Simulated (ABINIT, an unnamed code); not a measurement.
Planning a run of ABINIT 10.8.3 on SnS2 (Berndtite-2T). The input:

```
acell 3*1.0 Angstrom
rprim 
  3.639000000016 -0.000000000004 0.000000000000
  -1.819500000005 3.151466444388 0.000000000000
  0.000000000000 0.000000000000 5.868000000000
ntypat 2
znucl 50 16
natom 3
typat 1 2 2
xred 
  0.000000000000 0.000000000000 0.000000000000
  0.333333333333 0.666666666667 0.250000000000
  0.666666666667 0.333333333333 0.750000000000
pp_dirpath "pseudos"
pseudos "Sn.upf, S.upf"
ecut 38
ngkpt 3 3 4
nshiftk 1
shiftk 0 0 0
kptopt 1
chksymbreak 0
istwfk *1
occopt 1
irdwfk 1
optdriver 4
nband 193
gwcalctyp 0
ecutsigx 38
symsigma 1
nkptgw 2
kptgw 
  0.0000000000 0.0000000000 0.0000000000
  -0.3333333333 0.0000000000 0.2500000000
bdgw 
  15 19
  16 19
ecuteps 6.5
irdscr 1
ppmodel 1
indata_prefix "in"
outdata_prefix "out"
tmpdata_prefix "tmp"
```

The database entry behind the starting cell differs from later determinations by our own check (c about 0.5 % short), so it need not match the best structure at ambient conditions.

```sh
OMP_NUM_THREADS=1 mpirun -n 8 abinit run.abi > log
```

Estimate wall time and host memory on 8 MPI ranks of Arm Neoverse V1, shared host.

It took 27 s; on shared hardware allow 14 s to 55 s. Peak host memory was 2.2 GiB.

[Paths, hosts, dates, memory and timing lines, banners, echoed tables and standing remarks are left out of the program output.]

[Logs are printed without paths, hosts, clocks, repeated set-up lines and the standing remarks that a program may print on its own settings, such as how far it seeks lower states.]

[Runs of the session that timed out or met a known fault of the program may be left out.]

[Hosts, paths, dates, database ids (printed as entryN), source tags and the programs' standing remarks are cut or masked in the printed files.]

[G0W0 gaps are taken among the corrected bands and points alone; a level outside them can change the order at an edge.]

[Where the unnamed code stands beside ABINIT at settings called matched, ABINIT's density can come from a denser mesh and the files from another edition; pairs whose starting gaps differed by over 0.03 eV were left out, so agreement reads better than it is.]
